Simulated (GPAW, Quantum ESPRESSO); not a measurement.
# Ti L₃ ELNES/XANES of TiS (P-6m2) from DFT

Aim: the Ti L₃ edge of TiS (P-6m2) by two routes, a Lanczos recursion (XSpectra) and a sum over empty bands (GPAW), to see which features are robust.

Main program and level: Quantum ESPRESSO 7.5; core-hole supercells, plane-wave PAW LDA (first program; GPAW 26.7.0 follows as the second).

## (1) Set-up

Symmetry: P-6m2, No. 187, hexagonal system. The conventional cell has a = 3.267 Å, b = 3.267 Å, c = 3.217 Å, α = 90.00°, β = 90.00°, γ = 120.00°. Nearest to Ti lie 6 S at 2.48 Å. S has 6 Ti at 2.48 Å nearest. Farther neighbours and most contacts between anions are not listed.

## (2) Ground state of the crystal (Quantum ESPRESSO)

The ground state comes first: it tells whether the system has a gap, which decides how the excited electron is treated.

Contents of scf.in:

```
&control
   calculation='scf', prefix='x', pseudo_dir='../pp', outdir='tmp', tprnfor=.true.
/
&system
   ibrav=0, nat=2, ntyp=2, nbnd=9
   ecutwfc=40, ecutrho=330
   occupations='smearing', smearing='mv', degauss=0.015
/
&electrons
   conv_thr=2.0e-08, electron_maxstep=120
   mixing_beta=0.5
/
ATOMIC_SPECIES
Ti3 1.0 Ti.lda-nx-kjpaw.UPF
S 1.0 S.lda-nl-kjpaw.UPF
CELL_PARAMETERS angstrom
  3.26717078 0.00000000 0.00000000
  -1.63358539 2.82945290 0.00000000
  0.00000000 0.00000000 3.21706211
ATOMIC_POSITIONS crystal
Ti3  0.66666667 0.33333333 0.00000000
S    0.00000000 0.00000000 0.50000000
K_POINTS automatic
9 9 8 0 0 0
```

Contents of Ti.lda-nx-kjpaw.ld1.in:

```
&input
   title='Ti', zed=22., rel=1, iswitch=3, dft='PZ',
   config='[Ar] 4s2 4p0 3d2'
/
&inputp
   file_pseudopw='Ti.lda-nx-kjpaw.UPF', author='',
   lpaw=.true.,
   pseudotype=3,
   lloc=-1,
   rcloc=2.55,
   which_augfun='PSQ',
   rmatch_augfun_nc=.true.,
   nlcc=.true.,
   new_core_ps=.true.,
   rcore=1.3,
   tm=.true.,
   lgipaw_reconstruction=.true., use_paw_as_gipaw=.true.
/
6
4S  1  0  2.00  0.00  2.00  2.75  0.0
4S  1  0  0.00  3.00  2.00  2.75  0.0
4P  2  1  0.00  0.00  2.00  2.75  0.0
4P  2  1  0.00  3.00  2.00  2.75  0.0
3D  3  2  2.00  0.00  1.20  2.30  0.0
3D  3  2  0.00  0.30  1.20  2.30  0.0
```

Contents of S.lda-nl-kjpaw.ld1.in:

```
&input
   title='S', zed=16., rel=1, iswitch=3, dft='PZ',
   config='[Ne] 3s2 3p4 3d-1'
/
&inputp
   file_pseudopw='S.lda-nl-kjpaw.UPF', author='',
   lpaw=.true.,
   pseudotype=3,
   lloc=2,
   which_augfun='PSQ',
   rmatch_augfun_nc=.true.,
   nlcc=.true.,
   new_core_ps=.true.,
   rcore=1.5,
   tm=.true.,
   lgipaw_reconstruction=.true., use_paw_as_gipaw=.true.
/
5
3S  1  0  2.00  0.00  1.50  1.70  0.0
3S  1  0  0.00  6.00  1.50  1.70  0.0
3P  2  1  4.00  0.00  1.50  1.70  0.0
3P  2  1  0.00  3.00  1.50  1.70  0.0
3D  3  2  0.00  1.50  1.60  1.60  0.0
```

Started as:

```sh
$ OMP_NUM_THREADS=1 mpirun --oversubscribe --bind-to none -np 4 pw.x -nk 4 -in scf.in > scf.out
```

The program printed:

```text
     [... banner and references ...]
using ibrav=0 with symmetry is DISCOURAGED, use correct ibrav instead

     G-vector sticks info
     --------------------

     Using Slab Decomposition

     bravais-lattice index     =            0
     lattice parameter (alat)  =       6.1741  a.u.
     unit-cell volume          =     200.6921 (a.u.)^3
     number of atoms/cell      =            2
     number of atomic types    =            2
     number of electrons       =        10.00
     number of Kohn-Sham states=            9
     kinetic-energy cutoff     =      40.0000  Ry
     charge density cutoff     =     330.0000  Ry
     scf convergence threshold =      2.0E-08
     mixing beta               =       0.5000
     number of iterations used =            8  plain     mixing
     Exchange-correlation= SLA  PZ   NOGX NOGC
                           (   1   1   0   0   0   0   0)

     celldm(1)=   6.174058  celldm(2)=   0.000000  celldm(3)=   0.000000
     celldm(4)=   0.000000  celldm(5)=   0.000000  celldm(6)=   0.000000

     crystal axes: (cart. coord. in units of alat)
               a(1) = (   1.000000   0.000000   0.000000 )
               a(2) = (  -0.500000   0.866025   0.000000 )
               a(3) = (   0.000000   0.000000   0.984663 )

     reciprocal axes: (cart. coord. in units 2 pi/alat)
               b(1) = (  1.000000  0.577350 -0.000000 )
               b(2) = (  0.000000  1.154701  0.000000 )
               b(3) = (  0.000000 -0.000000  1.015576 )

     PseudoPot. #1 for Ti:     Pseudo is Projector augmented-wave + core cor, Zval =  4.0

     ../pp/S.lda-nl-kjpaw.UPF
     Pseudo is Projector augmented-wave + core cor, Zval =  6.0
     Shape of augmentation charge: PSQ
     Using radial grid of 1151 points,  4 beta functions with:
                l(1) =   0
                l(2) =   0
                l(3) =   1
                l(4) =   1
     Q(r) pseudized with 0 coefficients

     atomic species   valence    mass     pseudopotential
     Ti3               4.00     1.00000     Ti( 1.00)
     S                 6.00     1.00000     S ( 1.00)

     12 Sym. Ops. (no inversion) found

   Cartesian axes

     site n.     atom                  positions (alat units)
         1        Ti3    tau(   1) = (   0.5000000   0.2886751   0.0000000  )
         2        S      tau(   2) = (   0.0000000   0.0000000   0.4923315  )

     number of k points=    60  Marzari-Vanderbilt smearing, width (Ry)=  0.0150
                       cart. coord. in units 2pi/alat
        k(    1) = (   0.0000000   0.0000000   0.0000000), wk =   0.0030864
        k(    2) = (   0.0000000   0.0000000   0.1269470), wk =   0.0061728
        k(    3) = (   0.0000000   0.0000000   0.2538940), wk =   0.0061728
        k(    4) = (   0.0000000   0.0000000   0.3808410), wk =   0.0061728
        k(    5) = (   0.0000000   0.0000000  -0.5077880), wk =   0.0030864
[...]
k(   58) = (   0.3333333   0.5773503   0.2538940), wk =   0.0123457
        k(   59) = (   0.3333333   0.5773503   0.3808410), wk =   0.0123457
        k(   60) = (   0.3333333   0.5773503  -0.5077880), wk =   0.0061728

     Dense  grid:    20333 G-vectors     FFT dimensions: (  36,  36,  36)

     Smooth grid:     6889 G-vectors     FFT dimensions: (  25,  25,  25)

     Initial potential from superposition of free atoms

     starting charge       9.9987, renormalised to      10.0000
     Starting wfcs are   13 randomized atomic wfcs
     Checking if some PAW data can be deallocated...

     per-process dynamical memory:    22.6 Mb

     Self-consistent Calculation

     iteration #  1     ecut=    40.00 Ry     beta= 0.50
     Davidson diagonalization with overlap
     ethr =  1.00E-02,  avg # of iterations =  2.1

     Threshold (ethr) on eigenvalues was too large:
     Diagonalizing with lowered threshold

     Davidson diagonalization with overlap
     ethr =  1.66E-04,  avg # of iterations =  5.4

     total energy              =    -147.92405529 Ry
     estimated scf accuracy    <       0.03287936 Ry

     iteration #  2     ecut=    40.00 Ry     beta= 0.50
     Davidson diagonalization with overlap
     ethr =  3.29E-04,  avg # of iterations =  2.3

     total energy              =    -147.93125008 Ry
     estimated scf accuracy    <       0.01614943 Ry

     iteration #  3     ecut=    40.00 Ry     beta= 0.50
     Davidson diagonalization with overlap
     ethr =  1.61E-04,  avg # of iterations =  1.1

     total energy              =    -147.93406391 Ry
     estimated scf accuracy    <       0.00079692 Ry

     iteration #  4     ecut=    40.00 Ry     beta= 0.50
     Davidson diagonalization with overlap
     ethr =  7.97E-06,  avg # of iterations =  3.6

     total energy              =    -147.93419656 Ry
     estimated scf accuracy    <       0.00023515 Ry

     iteration #  5     ecut=    40.00 Ry     beta= 0.50
     Davidson diagonalization with overlap
     ethr =  2.35E-06,  avg # of iterations =  2.0

     total energy              =    -147.93425629 Ry
     estimated scf accuracy    <       0.00000675 Ry

     iteration #  6     ecut=    40.00 Ry     beta= 0.50
     Davidson diagonalization with overlap
     ethr =  6.75E-08,  avg # of iterations =  4.1

     total energy              =    -147.93425934 Ry
     estimated scf accuracy    <       0.00000254 Ry

     iteration #  7     ecut=    40.00 Ry     beta= 0.50
     Davidson diagonalization with overlap
     ethr =  2.54E-08,  avg # of iterations =  2.0

     End of self-consistent calculation

          k = 0.0000 0.0000 0.0000 (   889 PWs)   bands (ev):

    -5.4478   7.1146   7.1146   7.5541   8.0983  11.5126  11.5126  12.8797
    12.8797

          k = 0.0000 0.0000 0.1269 (   858 PWs)   bands (ev):

    -5.2893   6.0837   7.2033   7.2033   9.2366  11.0335  11.0335  13.1258
    13.1258

          k = 0.0000 0.0000 0.2539 (   852 PWs)   bands (ev):

    -4.8635   4.3169   7.4152   7.4152  10.4076  10.4076  10.4103  13.0249
    13.0249

          k = 0.0000 0.0000 0.3808 (   846 PWs)   bands (ev):

    -4.3493   2.9161   7.6011   7.6011  10.1575  10.1575  11.4596  12.4594
    12.4594

          k = 0.0000 0.0000-0.5078 (   876 PWs)   bands (ev):

    -4.0961   2.3565   7.6589   7.6589  10.1799  10.1799  11.9451  12.1075
    12.1075

          k = 0.0000 0.1283 0.0000 (   859 PWs)   bands (ev):

[...]
k = 0.0000 0.1283-0.5078 (   858 PWs)   bands (ev):

[...]
k = 0.0000 0.2566-0.5078 (   856 PWs)   bands (ev):

[...]
k = 0.0000 0.3849-0.5078 (   864 PWs)   bands (ev):

[...]
k = 0.0000 0.5132-0.5078 (   864 PWs)   bands (ev):

[...]
k = 0.2222 0.3849-0.5078 (   856 PWs)   bands (ev):

[...]
k = 0.2222 0.5132-0.5078 (   854 PWs)   bands (ev):

[...]
k = 0.3333 0.5774 0.1269 (   861 PWs)   bands (ev):

[...]
k = 0.3333 0.5774 0.2539 (   861 PWs)   bands (ev):

    -3.3221   4.0935   4.5090   5.1592   9.9585  11.8006  12.2266  12.3537
    13.7648

          k = 0.3333 0.5774 0.3808 (   861 PWs)   bands (ev):

    -3.1554   3.9043   4.3768   5.1673  10.0468  12.1584  12.5598  13.2618
    13.5273

          k = 0.3333 0.5774-0.5078 (   852 PWs)   bands (ev):

    -3.0811   3.8277   4.0795   5.4787  10.1139  12.3202  12.5565  13.5074
    14.4294

     the Fermi energy is    10.1633 ev

!    total energy              =    -147.93425987 Ry
     total all-electron energy =     -2500.244579 Ry
     estimated scf accuracy    <       0.00000002 Ry
     smearing contrib. (-TS)   =       0.00084175 Ry
     internal energy E=F+TS    =    -147.93510162 Ry

     The total energy is F=E-TS. E is the sum of the following terms:
     one-electron contribution =      10.82758860 Ry
     hartree contribution      =       2.08519579 Ry
     xc contribution           =     -25.35351738 Ry
     ewald contribution        =     -31.22851666 Ry
     one-center paw contrib.   =    -104.26585198 Ry

     convergence has been achieved in   7 iterations

     Forces acting on atoms (cartesian axes, Ry/au):

     atom    1 type  1   force =     0.00000000    0.00000000    0.00000000
     atom    2 type  2   force =     0.00000000    0.00000000    0.00000000

     Total force =     0.000000     Total SCF correction =     0.000000

     XML data file, charge density, pseudopotentials, collected wavefunctions

=------------------------------------------------------------------------------=
   JOB DONE.
=------------------------------------------------------------------------------=
```

It took 2.3 s on 4 MPI ranks of Arm Neoverse V2, shared host; peak memory 0.07 GiB.

Absorbing atoms carry a label of their own (element plus a letter or digit), as the spectrum program needs them as separate species.

The mesh shows no gap, so the system is treated as a metal and the core electron is put at the Fermi level (neutral cell).

## (3) Spectrum without a core hole, Ti atom 1 (Quantum ESPRESSO)

This cheap baseline ignores the attraction of the hole: it shows the absorber's empty states as they are in the ground state.

The absorber has 6 S at 2.48 Å (trigonal prismatic, site symmetry -6m2).

Contents of xspectra.in:

```
&input_xspectra
   calculation='xanes_dipole', edge='L3'
   prefix='x', outdir='tmp', xiabs=1, xe0=10.1633
   xonly_plot=.false., x_save_file='xanes.sav'
   xniter=3000, xcheck_conv=20, xerror=0.005
   xcoordcrys=.false., xepsilon(1)=1, xepsilon(2)=0, xepsilon(3)=0
/
&plot
   xnepoint=413, xemin=-10, xemax=45, terminator=.true., cut_occ_states=.true.
   xgamma=0.4
/
&pseudos
   filecore='../Ti.wfc'
/
&cut_occ
   cut_desmooth=0.1, cut_stepl=0.05, cut_stepu=0.05, cut_ierror=1e-5
/
10 10 9 0 0 0
```

Started as:

```sh
$ OMP_NUM_THREADS=1 mpirun --oversubscribe --bind-to none -np 4 xspectra.x -nk 4 -in xspectra.in > xspectra.out
```

The program printed:

```text
     [... banner and references ...]
Reading input_file

     calculation: xanes_dipole

     xepsilon  [cartesian coordinates]:   1.000000   0.000000   0.000000

     xonly_plot: FALSE
        => complete calculation: Lanczos + spectrum plot

     filecore (core-wavefunction file): ../Ti.wfc

     main plot parameters:
        cut_occ_states: TRUE
        gamma_mode:  constant
        -> using xgamma [eV]:  0.40
        xemin [eV]: -10.00
        xemax [eV]:  45.00
        xnepoint:  413
        xe0 [eV]:  10.163300 (energy zero read in input file)

[...]
Results of STEP 1 successfully written in x_save_file
     x_save_file name:
     ->  xanes.sav
     x_save_file version:  2

     ... End STEP 1 ...

     ... Begin STEP 2 ...

     The spectrum is calculated using the following parameters:
        xe0 [eV]:   10.1633
        the occupied states are elimintate from the spectrum
        xemin [eV]: -10.00
        xemax [eV]:  45.00
        xnepoint:  413
        constant broadening parameter [eV]:    0.400
        Core level energy [eV]:  -453.8
         (from electron binding energy of neutral atoms in X-ray data booklet)

     Cross-section successfully written in xanes.dat

     ... End STEP 2 ...

                                END JOB XSpectra
```

It took 86 s on 4 MPI ranks; peak memory 0.14 GiB.

The Ti L₃ spectrum, Ti atom 1, no core hole (energy from the energy zero of the input (xe0, at the border of filled and empty states); intensity scaled to a mean of 1 over the first 20 eV; the points at xe0, where the cut of filled states can leave a spike, are interpolated; polarised curves are means over the symmetry-equivalent atoms):

```
E (eV)  isotropic  ε ⊥ c  ε ∥ c
  -2.0       0.13   0.13   0.13
  -1.5       0.17   0.17   0.17
  -1.0       0.25   0.25   0.24
  -0.5       0.41   0.42   0.39
   0.0       0.93   0.97   0.87
   0.5       1.70   1.74   1.63
   1.0       2.59   2.58   2.62
   1.5       3.60   3.54   3.71
   2.0       4.81   4.67   5.10
   2.5       4.50   4.41   4.68
   3.0       3.12   3.07   3.23
   3.5       2.35   2.27   2.51
   4.0       1.54   1.44   1.75
   4.5       0.89   0.88   0.91
   5.0       0.66   0.71   0.56
   5.5       0.59   0.65   0.46
   6.0       0.60   0.67   0.48
   6.5       0.66   0.72   0.56
   7.0       0.72   0.77   0.61
   7.5       0.82   0.88   0.72
   8.0       0.77   0.80   0.71
   8.5       0.60   0.61   0.59
   9.0       0.59   0.57   0.63
   9.5       0.74   0.70   0.83
  10.0       0.62   0.58   0.70
  10.5       0.52   0.50   0.57
  11.0       0.45   0.44   0.47
  11.5       0.41   0.41   0.42
  12.0       0.42   0.43   0.42
  12.5       0.37   0.38   0.35
  13.0       0.41   0.42   0.38
  13.5       0.44   0.45   0.41
  14.0       0.41   0.41   0.41
  14.5       0.32   0.31   0.35
  15.0       0.29   0.27   0.32
  15.5       0.26   0.25   0.26
  16.0       0.26   0.26   0.26
  16.5       0.28   0.28   0.29
  17.0       0.30   0.31   0.29
  17.5       0.28   0.27   0.28
  18.0       0.26   0.26   0.24
  18.5       0.32   0.35   0.26
  19.0       0.39   0.43   0.31
  19.5       0.41   0.44   0.35
  20.0       0.38   0.40   0.35
  20.5       0.34   0.35   0.33
  21.0       0.35   0.35   0.36
  21.5       0.34   0.33   0.36
  22.0       0.29   0.29   0.29
  22.5       0.27   0.27   0.27
  23.0       0.29   0.28   0.29
  23.5       0.26   0.26   0.27
  24.0       0.24   0.24   0.24
  24.5       0.25   0.25   0.26
  25.0       0.26   0.25   0.28
  25.5       0.26   0.24   0.29
  26.0       0.25   0.23   0.29
  26.5       0.23   0.23   0.25
  27.0       0.27   0.27   0.26
  27.5       0.30   0.30   0.30
  28.0       0.32   0.32   0.32
  28.5       0.31   0.30   0.32
  29.0       0.30   0.30   0.30
  29.5       0.27   0.27   0.27
  30.0       0.24   0.24   0.25
  30.5       0.23   0.22   0.23
  31.0       0.23   0.24   0.22
  31.5       0.22   0.23   0.20
  32.0       0.19   0.19   0.18
```

Main maxima below 30 eV (height): 2.1 eV (4.99), 7.6 eV (0.83), 9.5 eV (0.74) and 19.6 eV (0.41). At an L edge the dipole rule selects empty d (and weakly s) states on the absorber, and the strong line at the onset measures the empty part of its d band. 2p–3d multiplets, which reshape such L edges, aren't in a one-electron spectrum.

## (4) Another broadening

The final state's lifetime shortens with energy, so measured features broaden above the edge; the saved Lanczos coefficients are redrawn with a width that grows.

Contents of xspectra_plot.in:

```
&input_xspectra
   calculation='xanes_dipole', edge='L3'
   prefix='x', outdir='tmp', xiabs=1, xe0=10.1633
   xonly_plot=.true., x_save_file='xanes.sav'
   xniter=3000, xcheck_conv=20, xerror=0.005
   xcoordcrys=.false., xepsilon(1)=1, xepsilon(2)=0, xepsilon(3)=0
/
&plot
   xnepoint=413, xemin=-10, xemax=45, terminator=.true., cut_occ_states=.true.
   gamma_mode='variable', gamma_energy(1)=4, gamma_energy(2)=25, gamma_value(1)=0.3, gamma_value(2)=2.5
/
&pseudos
   filecore='../Ti.wfc'
/
&cut_occ
   cut_desmooth=0.1, cut_stepl=0.05, cut_stepu=0.05, cut_ierror=1e-5
/
10 10 9 0 0 0
```

Started as:

```sh
$ OMP_NUM_THREADS=1 xspectra.x -in xspectra_plot.in > xspectra_plot.out
```

The program printed:

```text
     [... banner and references ...]
Reading input_file
     -------------------------------------------------------------------------

     calculation: xanes_dipole

     xonly_plot: TRUE
        => only the spectrum plot

     main plot parameters:
        cut_occ_states: TRUE
        gamma_mode:  variable
        -> first, constant up to point ( 4.00, 0.30) [eV]
        -> then, linear up to point (25.00, 2.50) [eV]
        -> finally, constant up to xemax
        xemin [eV]: -10.00
        xemax [eV]:  45.00
        xnepoint:  413
[...]
xemin [eV]: -10.00
        xemax [eV]:  45.00
        xnepoint:  413
        energy-dependent broadening parameter:
         -> first, constant up to point ( 4.00, 0.30) [eV]
         -> then, linear up to point (25.00, 2.50) [eV]
         -> finally, constant up to xemax
        Core level energy [eV]:  -453.8
         (from electron binding energy of neutral atoms in X-ray data booklet)

     Cross-section successfully written in xanes.dat

     -------------------------------------------------------------------------
                                END JOB XSpectra
     -------------------------------------------------------------------------
[key lines of the parts left out:]
Fermi level [eV]:  10.4693
```

Wall time 45 s (1 MPI rank); peak memory 0.21 GiB.

With a Lorentzian half width 0.3 eV up to 4 eV, rising linearly to 2.5 eV at 25 eV, the maxima are 2.3 eV (5.36) and 7.5 eV (0.75).

## (5) Reference energy of the supercell (Quantum ESPRESSO)

The photon energy needs a difference of total energies, so the cell and mesh of the coming hole run are first run without a hole.

Contents of scf.in:

```
&control
   calculation='scf', prefix='x', pseudo_dir='../pp', outdir='tmp', tprnfor=.true.
/
&system
   ibrav=0, nat=12, ntyp=2, nbnd=37
   ecutwfc=40, ecutrho=330
   occupations='smearing', smearing='mv', degauss=0.015
/
&electrons
   conv_thr=1.2e-07, electron_maxstep=120
   mixing_beta=0.5
/
ATOMIC_SPECIES
Ti 1.0 Ti.lda-nx-kjpaw.UPF
S 1.0 S.lda-nl-kjpaw.UPF
CELL_PARAMETERS angstrom
  4.90075617 2.82945290 0.00000000
  0.00000000 -5.65890579 0.00000000
  0.00000000 0.00000000 -6.43412422
ATOMIC_POSITIONS crystal
Ti   0.33333333 0.00000000 0.00000000
Ti   0.66666667 0.66666667 0.00000000
Ti   0.33333333 0.00000000 0.50000000
Ti   0.00000000 0.33333333 0.00000000
Ti   0.66666667 0.66666667 0.50000000
Ti   0.00000000 0.33333333 0.50000000
S    0.00000000 0.00000000 0.75000000
S    0.33333333 0.66666667 0.75000000
S    0.00000000 0.00000000 0.25000000
S    0.66666667 0.33333333 0.75000000
S    0.33333333 0.66666667 0.25000000
S    0.66666667 0.33333333 0.25000000
K_POINTS automatic
5 5 4 0 0 0
```

Started as:

```sh
$ OMP_NUM_THREADS=1 mpirun --oversubscribe --bind-to none -np 4 pw.x -nk 4 -in scf.in > scf.out
```

The program printed:

```text
     [... banner and references ...]
[banner, memory and clock lines left out]
Found identity + (  0.3333 -0.3333  0.0000) symmetry
     This is a supercell, fractional translations are disabled
     using ibrav=0 with symmetry is DISCOURAGED, use correct ibrav instead

     G-vector sticks info

     bravais-lattice index     =            0
     lattice parameter (alat)  =      10.6938  a.u.
     unit-cell volume          =    1204.1528 (a.u.)^3
[...]
atom    3 type  1   force =     0.00000205    0.00000119    0.00000000
[...]
atom   11 type  2   force =     0.00000000    0.00000000    0.00000379
     atom   12 type  2   force =     0.00000000    0.00000000    0.00000379

     Total force =     0.000011     Total SCF correction =     0.000044
     SCF correction compared to forces is large: reduce conv_thr to get better values

     XML data file, charge density, pseudopotentials, collected wavefunctions
[key lines of the parts left out:]
!    total energy              =    -887.60580457 Ry
the Fermi energy is    10.1823 ev
convergence has been achieved in  13 iterations
```

Elapsed: 28 s, on 4 MPI ranks; peak memory 0.23 GiB.

Reference energy: -204105.366 eV with the cores included.

(Part 1 of 5 ends here.)

[Banner, clock and machine lines of the logs are left out without a mark of their own.]

[Logs are printed without paths, hosts, clocks, repeated set-up lines and the standing remarks that a program may print on its own settings, such as how far it seeks lower states.]

[Hosts, paths, dates, database ids (printed as entryN), source tags and the programs' standing remarks are cut or masked in the printed files.]

[Lists of maxima count a maximum above −3 eV only where it reaches 4 % of the highest in the window and stands out from its surroundings by 2 % of it (1.5 % where it reaches 55 %); shoulders and weaker maxima are passed over, and of the rest the first, up to two pre-edge ones and the few strongest are named.]
